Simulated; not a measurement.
Entries from a set of simulations; values are calculated unless marked as measured.

**TaC (Fm-3m): thermal expansion from first principles**

It takes space group Fm-3m (No. 225, cubic). The conventional cell has a = 4.414 Å, b = 4.414 Å, c = 4.414 Å, α = 90.00°, β = 90.00°, γ = 90.00°. Ta has 6 C at 2.21 Å nearest. C has 6 Ta at 2.21 Å nearest. Farther neighbours are not listed.

```
method                                           : DFT LDA, scalar-relativistic, plane waves, PAW; PAW set soft_1
program                                          : unnamed code
settings of one run                              : cutoff 487.2 eV, 16×16×16 k-mesh, Methfessel-Paxton occupations, smearing width 0.2 eV, search for lower states off, highest temperature 1200 K, 4×4×4 q-mesh, PAW set soft 1
cost                                             : 4 runs, 9.8 min in all on 8 threads of Arm Neoverse V2, shared host (the runs of this entry)
notes                                            : The database entry behind the starting cell differs from later determinations by our own check (0.1 to 0.3 % short, probably kX units). The program’s warnings: thermal expansion settings.
settings of these figures                        : LDA, 487.2 eV, k 16×16×16, q 4×4×4
volume expansion coefficient at 298 K            : 15.48 1e-6/K
C_P at 298 K                                     : 18.49 J/mol-atom/K
entropy at 298 K                                 : 20.47 J/mol-atom/K
isothermal bulk modulus at 298 K                 : 346.9 GPa
Grüneisen parameter at 298 K                     : 1.912
volume at 298 K                                  : 10.83 Å³/atom
principal linear expansion coefficients at 298 K : 5.161, 5.161, 5.161 1e-6/K
```

Near room temperature TaC expands by 15.5 × 10⁻⁶/K in volume by LDA, with C_P = 18.5 J/(mol K) per mole of atoms and B_T = 347 GPa. C_P at room temperature is 74 % of the classical 3R an atom, so the stiffest modes are still partly frozen out. In this metal the study includes the electrons' free energy, which adds a term that grows with temperature, so the heat capacities need not level off at 3R.

[Logs are printed without paths, hosts, clocks, repeated set-up lines and the standing remarks that a program may print on its own settings, such as how far it seeks lower states.]

[Hosts, paths, dates, database ids (printed as entryN), source tags and the programs' standing remarks are cut or masked in the printed files.]

[A step with changed settings may run another functional than the one named; its input shows which.]
